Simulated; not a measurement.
# ZnSe (Stilleite, F-43m): modes against uniaxial strain along [001]

Wanted: the shifts of the zone-centre modes of ZnSe (Stilleite, F-43m) with strain.

Calculated with an electronic-structure code; DFT PBE, scalar-relativistic, plane waves, PAW; PAW set soft_1.

This is a report of a sequence of runs, with most program output left out.

## Step 1: Starting point

Symmetry: F-43m, No. 216, cubic system. Conventional cell: a = 5.668 Å, b = 5.668 Å, c = 5.668 Å, α = 90.00°, β = 90.00°, γ = 90.00°. Nearest to Zn lie 4 Se at 2.45 Å. Nearest to Se lie 4 Zn at 2.45 Å. Farther neighbours and most contacts between anions are not listed.

## Step 2: Bringing the structure to rest

The cell and atoms are relaxed, since residual forces and stress would shift the frequencies.

Contents of input.yaml:

```yaml
crystal:
  lattice:
    - [0.0, 2.8338, 2.8338]
    - [2.8338, 0.0, 2.8338]
    - [2.8338, 2.8338, 0.0]
  atoms:
    - { symbol: Zn, position: [0.0, 0.0, 0.0] }
    - { symbol: Se, position: [0.75, 0.75, 0.75] }
kpoints:
  mp_grid: { grid: [8, 8, 8] }
hamiltonian:
  xc: pbe
  pseudopotentials: { kind: paw, paw: { folder: soft_1 } }
scf:
  occupations: { method: gaussian, width: 0.02 }
output:
  forces: true
  stress: true
  eigenvalues: true
relax:
  adjacent_minimum: "off"
  f_tol: 0.005
  max_steps: 80
  cell: { stress_tol: 0.05 }
```

On the command line:

```
$ dft run input.yaml --threads 4 --pin off --max-ram 10240MiB --backend cpu --events-out ev --progress --plain --runs-dir out
```

Elapsed: 2.7 s, on 4 threads of Arm Neoverse V2, shared host; peak memory 0.36 GiB.

The steps of the relaxation:

```
step  energy less that of the first step (eV)  largest force component (eV/Å)  pressure (GPa)  volume (Å³)
   1                                   0.0000                          0.0000            2.11        45.51
   2                                  -0.0090                          0.0000            0.53        46.67
   3                                  -0.0095                          0.0000            0.03        47.08
  4*                                  -0.0101                          0.0000            0.03        47.08
```

Relaxation steps marked * repeat the geometry before them on a plane-wave basis chosen anew for their cell, so energy and pressure can jump there.

Forces are held to the 24 operations that the run works with; a distortion that breaks them can't arise in this run.

```
conventional cell, symmetrised  before  after  change
                         a (Å)   5.668  5.732  +1.1 %
                         b (Å)   5.668  5.732  +1.1 %
                         c (Å)   5.668  5.732  +1.1 %
              volume (Å³/atom)   22.76  23.54  +3.4 %
```

Final coordinates:

```xyz
2
Lattice="0.0000 2.8659 2.8659 2.8659 0.0000 2.8659 2.8659 2.8659 0.0000" Properties=species:S:1:pos:R:3 pbc="T T T"
Zn    0.0000    0.0000    0.0000
Se    4.2989    4.2989    4.2989
```

This step gave:

- pressure: 0.02879 GPa
- gap on the k-mesh: 1.151 eV
- volume per atom: 23.54 Å³

In this step the volume went from 22.76 to 23.54 Å³/atom.

## Step 3: Tight relaxation

A first tight relaxation and response on 8×8×8 k points, not shown, drew a warning on the mesh, so the tight relaxation is repeated on 12×12×12 points.

Contents of input.yaml:

```yaml
crystal:
  lattice:
    - [0.0, 2.8663144936, 2.8663144936]
    - [2.8663144936, 0.0, 2.8663144936]
    - [2.8663144936, 2.8663144936, 0.0]
  atoms:
    - { symbol: Zn, position: [0.0, 0.0, 0.0] }
    - { symbol: Se, position: [0.75, 0.75, 0.75] }
kpoints:
  mp_grid: { grid: [12, 12, 12] }
hamiltonian:
  xc: pbe
  pseudopotentials: { kind: paw, paw: { folder: soft_1 } }
scf:
  occupations: { method: fixed }
output:
  forces: true
  stress: true
  eigenvalues: true
  write_density: true
  write_potential: true
  elf: true
  volumetric_format: npy
relax:
  adjacent_minimum: "off"
  f_tol: 0.001
  max_steps: 60
  cell: { stress_tol: 0.01 }
```

Run time: 3.3 s. Hardware: 4 threads; peak memory 0.42 GiB.

Little changed from the start: no atom moved by 0.005 Å and no cell edge by 0.1 %.

This step gave:

```yaml
pressure: 0.007081 GPa
gap_on_the_k_mesh: 1.150 eV
volume_per_atom: 23.55 Å³
```

Electrostatic potential energy in the ac plane of a cell with a along [110], b along [-110] and c along [001] of the cube at fractional y = 0.000, with atoms of Zn and Se within 0.2 Å of it. With pseudopotentials it is smooth inside the atoms' cores, unlike the true potential.

Ten even steps from '0' (-49 eV) to '9' (11 eV), each cell a mean:
```
01699999951003899999830
24899999984236999999963
78999999998789999999998
99999999999999999999999
99999999999999999999999
99999999999999999999999
99999999999999999999999
99999999999999999999999
99999889999999999899999
99987667999999986668999
99976776799999867876899
99967997699999869996899
99877997799999868986899
57886666887568876667886
02788778872014888788841
00589999850002799999720
```
Columns run along a (8.1 Å; values clipped at the 3rd and 97th percentile), rows up along c (5.7 Å), edges of the conventional cell, whose origin can differ from the input's. Atoms in or near the plane, at fractional coordinates: Zn at (0.50, 0.00), Zn at (0.00, 0.00), Se at (0.75, 0.25), Se at (0.25, 0.25).

Valence density in the ac plane of a cell with a along [110], b along [-110] and c along [001] of the cube at fractional y = 0.000, with atoms of Zn and Se within 0.2 Å of it. It is the smooth field of the valence electrons, not physical close to the nuclei.

Ten steps, logarithmic in the rise over the least value, from '_' (0 e/Å³) to '@' (43 e/Å³), each cell a mean:
```
%%++..____________..++%%##--..__________..--##
--::..____________..::----..______________..--
..____________________....__________________..
______________________________________________
______________________________________________
______________________________________________
______________________________________________
______________________________________________
__________....__________________......________
______....::::....____________..::::::..______
______..--****--..__________..::++**++::..____
____..::++@@@@++::..________..--##@@##--..____
____..::==%%%%==::..________..--**%%**--..____
::......::====::......::......::--==--::......
**--................--**++::..............::++
@@**::..________..::**@@%%--..__________..--%%
```
Columns run along a (8.1 Å), rows up along c (5.7 Å), edges of the conventional cell, whose origin can differ from the input's. Atoms in or near the plane, at fractional coordinates: Zn at (0.50, 0.00), Zn at (0.00, 0.00), Se at (0.75, 0.25), Se at (0.25, 0.25).

ELF in the ac plane of a cell with a along [110], b along [-110] and c along [001] of the cube at fractional y = 0.000, with atoms of Zn and Se within 0.2 Å of it. It is the smooth field of the valence electrons, not physical close to the nuclei.

Values, 9 rows by 16 columns, each cell a mean:
```
0.04 0.14 0.17 0.18 0.18 0.17 0.16 0.06 0.04 0.14 0.17 0.18 0.18 0.17 0.16 0.06
0.16 0.15 0.09 0.03 0.02 0.07 0.14 0.16 0.16 0.15 0.09 0.03 0.02 0.07 0.14 0.16
0.10 0.07 0.03 0.01 0.01 0.02 0.05 0.09 0.10 0.07 0.03 0.01 0.01 0.02 0.05 0.09
0.02 0.02 0.04 0.09 0.10 0.05 0.02 0.02 0.02 0.02 0.04 0.09 0.10 0.05 0.02 0.02
0.01 0.08 0.32 0.53 0.56 0.41 0.14 0.02 0.01 0.08 0.32 0.53 0.56 0.41 0.14 0.02
0.06 0.36 0.67 0.70 0.68 0.71 0.50 0.12 0.06 0.36 0.67 0.70 0.68 0.71 0.50 0.12
0.16 0.54 0.75 0.39 0.24 0.70 0.67 0.24 0.16 0.54 0.75 0.39 0.24 0.70 0.67 0.24
0.14 0.34 0.75 0.67 0.60 0.78 0.49 0.17 0.14 0.34 0.75 0.67 0.60 0.78 0.49 0.17
0.01 0.12 0.38 0.65 0.67 0.51 0.18 0.03 0.01 0.12 0.38 0.65 0.67 0.51 0.18 0.03
```
Columns run along a (8.1 Å), rows up along c (5.7 Å), edges of the conventional cell, whose origin can differ from the input's. Atoms in or near the plane, at fractional coordinates: Zn at (0.50, 0.00), Zn at (0.00, 0.00), Se at (0.75, 0.25), Se at (0.25, 0.25).

The forces vanish by symmetry and the pressure is 0.007 GPa, within the tolerances set. The cell now holds 23.55 Å³/atom.

## Step 4: Zone-centre response at rest

The modes at rest are the reference of the series, and the response to a field gives the dielectric tensor and the Born charges.

input.yaml, the sections that differ from step 3:

```yaml
output:
  eigenvalues: true
phonons:
  method: dfpt
  dielectric: true
  rigid_motions: translations
# crystal, kpoints, hamiltonian, scf: as in step 3
# relax: removed
```

Elapsed: 47 s, on 4 threads; peak memory 1.4 GiB.

This step gave:

| Quantity | Value |
| --- | --- |
| sum-rule residual before enforcement | 2.95e-5 eV/Å² |
| miss of the charge sum rule | 6.24e-4 e |
| estimated error of the dielectric tensor | 0.02015 |
| estimated error of the Born charges | 0.01689 e |
| point group | -43m |
| highest optical mode at the zone centre (no LO-TO term) | 194.6 cm⁻¹ |
| lowest optical zone-centre mode | 194.6 cm⁻¹ |
| mean high-frequency dielectric constant | 7.362 |
| largest Born charge (third of the trace) | 2.100 e |
| mean static dielectric constant | 10.76 |
| top of the zone-centre spectrum with the field | 235.3 cm⁻¹ |

Without the LO-TO term. Patterns of degenerate modes are one choice out of their space. Modes at Γ, with each element's share of the kinetic energy:

```
mode  frequency (cm⁻¹)  symmetry  Zn %  Se %
   1               0.0  acoustic    45    55
   2               0.0  acoustic    45    55
   3               0.0  acoustic    45    55
   4             194.6        T2    55    45
   5             194.6        T2    55    45
   6             194.6        T2    55    45
```

Displacements in mode 5 (194.6 cm⁻¹), the largest set to 1:
```
Zn1  0.00  1.00  0.00
Se2  0.00 -0.83  0.00
```

Optical modes at the zone centre, without and with the macroscopic field of the longitudinal modes; each column is sorted by frequency, so a row need not hold one and the same mode. Modes with and without the field, by row:

| rank among optical modes | no field (cm⁻¹) | q along (1, 0, 0) (cm⁻¹) |
| --- | --- | --- |
| 1 | 194.6 | 194.6 |
| 2 | 194.6 | 194.6 |
| 3 | 194.6 | 235.3 |

Born charge (rows field, columns displacement) (e), principal values of the symmetric part by kind of site:

```csv
atom,atoms with these values,low,middle,high,mean
Zn1,1,2.10,2.10,2.10,2.10
Se2,1,-2.10,-2.10,-2.10,-2.10
```

In full for Zn1:

```
2.10 0.00 0.00
0.00 2.10 0.00
0.00 0.00 2.10
```

High-frequency dielectric tensor:

```
7.36 0.00 0.00
0.00 7.36 0.00
0.00 0.00 7.36
```

Static dielectric tensor (ions relaxed, fixed cell):

```
10.76  0.00  0.00
 0.00 10.76  0.00
 0.00  0.00 10.76
```

Transverse modes. Lines of the infrared spectrum (strongest = 100):

| position (cm⁻¹) | label | relative intensity |
| --- | --- | --- |
| 195 | T2 | 100 |

Before it was imposed, the acoustic sum rule was missed by 2.9e-5 eV/Å² and the charge sum rule by 6.2e-4 e. Small misses are needed for a sound result but don't prove that mesh and cutoff are converged. The lowest optical mode is real, 195 cm⁻¹.

The log warns of the k mesh: “the force constants stand on the 12×12×12 k-mesh, whose period is 12.09 times the interband length at k = (0.0000, 0.0000, 0.0000), direct gap 1.150 eV, under 14: take them and everything formed from them as unconverged”. So the frequencies of this run count as unconverged too.

## Step 5: A member of the series: uniaxial strain of +4 % along [001]

The cell takes a uniaxial strain of +4 % along [001]. The strained length and the angles are held, while the rest of the cell and the atoms relax.

Contents of input.yaml:

```yaml
crystal:
  lattice:
    - [0.0, 2.8363982214, 2.9809670732]
    - [2.8363982214, 0.0, 2.9809670732]
    - [2.8363982214, 2.8363982214, 0.0]
  atoms:
    - { symbol: Zn, position: [0.0, 0.0, 0.0] }
    - { symbol: Se, position: [0.75, 0.75, 0.75] }
  conventional_axes: [[-1, 1, 1], [1, -1, 1], [1, 1, -1]]
kpoints:
  mp_grid: { grid: [12, 12, 12] }
hamiltonian:
  xc: pbe
  pseudopotentials: { kind: paw, paw: { folder: soft_1 } }
scf:
  occupations: { method: gaussian, width: 0.02 }
output:
  forces: true
  stress: true
  eigenvalues: true
relax:
  adjacent_minimum: "off"
  f_tol: 0.001
  max_steps: 60
  cell: { stress_tol: 0.01, fix: [c, angles] }
```

Wall time 14 s (4 threads); peak memory 0.49 GiB; 52 s of CPU time.

Relaxation path:

```
step  energy less that of the first step (eV)  largest force component (eV/Å)  pressure (GPa)  volume (Å³)
   1                                   0.0000                          0.0000           -1.02        47.96
   2                                  -0.0005                          0.0000           -0.75        47.72
   3                                  -0.0005                          0.0000           -0.67        47.64
  4*                                  -0.0004                          0.0000           -0.67        47.64
```

Relaxation steps marked * repeat the geometry before them on a plane-wave basis chosen anew for their cell, so energy and pressure can jump there.

The run keeps the 8 symmetry operations that it works with, so distortions that break them were not tested.

```
conventional cell, symmetrised  before  after  change
                         a (Å)   4.011  3.998  -0.3 %
                         b (Å)   4.011  3.998  -0.3 %
                         c (Å)   5.962  5.962  -0.0 %
              volume (Å³/atom)   23.98  23.82  -0.7 %
```

Final coordinates:

```cif
data_structure
_symmetry_space_group_name_H-M 'P 1'
_symmetry_Int_Tables_number 1
_cell_length_a 4.1082
_cell_length_b 4.1082
_cell_length_c 3.9978
_cell_angle_alpha 60.885
_cell_angle_beta 60.885
_cell_angle_gamma 58.230
_cell_volume 47.64
loop_
_atom_site_label
_atom_site_type_symbol
_atom_site_fract_x
_atom_site_fract_y
_atom_site_fract_z
_atom_site_occupancy
Zn1 Zn 0.00000 0.00000 0.00000 1
Se2 Se 0.75000 0.75000 0.75000 1
```

This step gave:

```
pressure          : -0.6731 GPa
gap on the k-mesh : 1.024 eV
volume per atom   : 23.82 Å³
```

The forces vanish by symmetry.

The cell shrank by 0.7 % in volume.

## Step 6: Modes of this member: uniaxial strain of +4 % along [001]

The zone-centre modes follow for uniaxial strain of +4 % along [001], with the response to a field.

input.yaml, the sections that differ from step 5:

```yaml
crystal:
  lattice:
    - [0.0, 2.8268668268, 2.9809670732]
    - [2.8268668268, 0.0, 2.9809670732]
    - [2.8268668268, 2.8268668268, 0.0]
  atoms:
    - { symbol: Zn, position: [0.0, 0.0, 0.0] }
    - { symbol: Se, position: [0.75, 0.75, 0.75] }
scf:
  occupations: { method: fixed }
output:
  eigenvalues: true
phonons:
  method: dfpt
  dielectric: true
  rigid_motions: translations
# kpoints, hamiltonian: as in step 5
# relax: removed
```

The job ended after 3.1 min (4 threads; peak memory 3.4 GiB).

Numbers from this step:

```yaml
sum_rule_residual_before_enforcement: 3.76e-5 eV/Å²
miss_of_the_charge_sum_rule: 0.001021 e
estimated_error_of_the_dielectric_tensor: 0.02062
estimated_error_of_the_born_charges: 0.01771 e
point_group: -42m
highest_optical_mode_at_the_zone_centre_no_lo_to_term: 191.4 cm⁻¹
lowest_optical_zone_centre_mode: 189.2 cm⁻¹
mean_high_frequency_dielectric_constant: 7.449
largest_born_charge_third_of_the_trace: 2.125 e
mean_static_dielectric_constant: 11.07
top_of_the_zone_centre_spectrum_with_the_field: 236.3 cm⁻¹
```

Without the LO-TO term. Patterns of degenerate modes are one choice out of their space. The modes at Γ (shares of kinetic energy by element, %):

| mode | frequency (cm⁻¹) | symmetry | Zn % | Se % |
| --- | --- | --- | --- | --- |
| 1 | 0.0 | acoustic | 45 | 55 |
| 2 | 0.0 | acoustic | 45 | 55 |
| 3 | 0.0 | acoustic | 45 | 55 |
| 4 | 189.2 | E | 55 | 45 |
| 5 | 189.2 | E | 55 | 45 |
| 6 | 191.4 | B2 | 55 | 45 |

Transverse modes. Lines of the infrared spectrum (strongest = 100):

| position (cm⁻¹) | label | relative intensity |
| --- | --- | --- |
| 189 | E | 100 |
| 191 | B2 | 59 |

Without the LO-TO term the lowest optical mode is real, 189 cm⁻¹, and the highest lies at 191.4 cm⁻¹.

The log warns of the k mesh: “the force constants stand on the 12×12×12 k-mesh, whose period is 11.44 times the interband length at k = (0.0000, 0.0000, 0.0000), direct gap 1.024 eV, under 14: take them and everything formed from them as unconverged”. So the frequencies of this run count as unconverged too.

## Step 7: Relaxation of a member: uniaxial strain of -4 % along [001]

The cell takes a uniaxial strain of -4 % along [001]. The strained length and the angles are held, while the rest of the cell and the atoms relax.

Contents of input.yaml:

```yaml
crystal:
  lattice:
    - [0.0, 2.8985355851, 2.751661914]
    - [2.8985355851, 0.0, 2.751661914]
    - [2.8985355851, 2.8985355851, 0.0]
  atoms:
    - { symbol: Zn, position: [0.0, 0.0, 0.0] }
    - { symbol: Se, position: [0.75, 0.75, 0.75] }
  conventional_axes: [[-1, 1, 1], [1, -1, 1], [1, 1, -1]]
kpoints:
  mp_grid: { grid: [12, 12, 12] }
hamiltonian:
  xc: pbe
  pseudopotentials: { kind: paw, paw: { folder: soft_1 } }
scf:
  occupations: { method: gaussian, width: 0.02 }
output:
  forces: true
  stress: true
  eigenvalues: true
relax:
  adjacent_minimum: "off"
  f_tol: 0.001
  max_steps: 60
  cell: { stress_tol: 0.01, fix: [c, angles] }
```

Wall time 13 s (4 threads); peak memory 0.5 GiB.

Step by step:

| step | energy less that of the first step (eV) | largest force component (eV/Å) | pressure (GPa) | volume (Å³) |
| --- | --- | --- | --- | --- |
| 1 | 0.0000 | 0.0000 | 1.05 | 46.24 |
| 2 | -0.0004 | 0.0000 | 0.71 | 46.49 |
| 3 | -0.0004 | 0.0000 | 0.58 | 46.59 |
| 4* | -0.0006 | 0.0000 | 0.58 | 46.59 |

Relaxation steps marked * repeat the geometry before them on a plane-wave basis chosen anew for their cell, so energy and pressure can jump there.

The run keeps the 8 symmetry operations that it works with, so distortions that break them were not tested.

```
conventional cell, symmetrised  before  after  change
                         a (Å)   4.099  4.115  +0.4 %
                         b (Å)   4.099  4.115  +0.4 %
                         c (Å)   5.503  5.503  +0.0 %
              volume (Å³/atom)   23.12  23.30  +0.8 %
```

The relaxed structure:

```cif
data_structure
_symmetry_space_group_name_H-M 'P 1'
_symmetry_Int_Tables_number 1
_cell_length_a 4.0047
_cell_length_b 4.0047
_cell_length_c 4.1149
_cell_angle_alpha 59.086
_cell_angle_beta 59.086
_cell_angle_gamma 61.828
_cell_volume 46.59
loop_
_atom_site_label
_atom_site_type_symbol
_atom_site_fract_x
_atom_site_fract_y
_atom_site_fract_z
_atom_site_occupancy
Zn1 Zn 0.00000 0.00000 0.00000 1
Se2 Se 0.75000 0.75000 0.75000 1
```

This step gave:

| Quantity | Value |
| --- | --- |
| pressure | 0.5761 GPa |
| gap on the k-mesh | 1.062 eV |
| volume per atom | 23.30 Å³ |

The forces vanish by symmetry.

The cell grew by 0.8 % in volume.

## Step 8: Zone-centre modes of the member: uniaxial strain of -4 % along [001]

The zone-centre modes follow for uniaxial strain of -4 % along [001], with the response to a field.

input.yaml, the sections that differ from step 7:

```yaml
crystal:
  lattice:
    - [0.0, 2.9096518587, 2.751661914]
    - [2.9096518587, 0.0, 2.751661914]
    - [2.9096518587, 2.9096518587, 0.0]
  atoms:
    - { symbol: Zn, position: [0.0, 0.0, 0.0] }
    - { symbol: Se, position: [0.75, 0.75, 0.75] }
scf:
  occupations: { method: fixed }
output:
  eigenvalues: true
phonons:
  method: dfpt
  dielectric: true
  rigid_motions: translations
# kpoints, hamiltonian: as in step 7
# relax: removed
```

Elapsed: 3.1 min, on 4 threads; peak memory 3.4 GiB; 12 min of CPU time.

Numbers from this step:

```
sum-rule residual before enforcement                    : 4.53e-5 eV/Å²
miss of the charge sum rule                             : 6.86e-4 e
estimated error of the dielectric tensor                : 0.02029
estimated error of the Born charges                     : 0.01713 e
highest optical mode at the zone centre (no LO-TO term) : 198.5 cm⁻¹
lowest optical zone-centre mode                         : 195.5 cm⁻¹
mean high-frequency dielectric constant                 : 7.367
largest Born charge (third of the trace)                : 2.090 e
mean static dielectric constant                         : 10.68
top of the zone-centre spectrum with the field          : 240.3 cm⁻¹
```

Without the LO-TO term. Patterns of degenerate modes are one choice out of their space. The modes at Γ (shares of kinetic energy by element, %):

```
mode  frequency (cm⁻¹)  symmetry  Zn %  Se %
   1               0.0  acoustic    45    55
   2               0.0  acoustic    45    55
   3               0.0  acoustic    45    55
   4             195.5        B2    55    45
   5             198.5         E    55    45
   6             198.5         E    55    45
```

[end of part 1 of 2]

[Logs are printed without paths, hosts, clocks, repeated set-up lines and the standing remarks that a program may print on its own settings, such as how far it seeks lower states.]

[Hosts, paths, dates, database ids (printed as entryN), source tags and the programs' standing remarks are cut or masked in the printed files.]
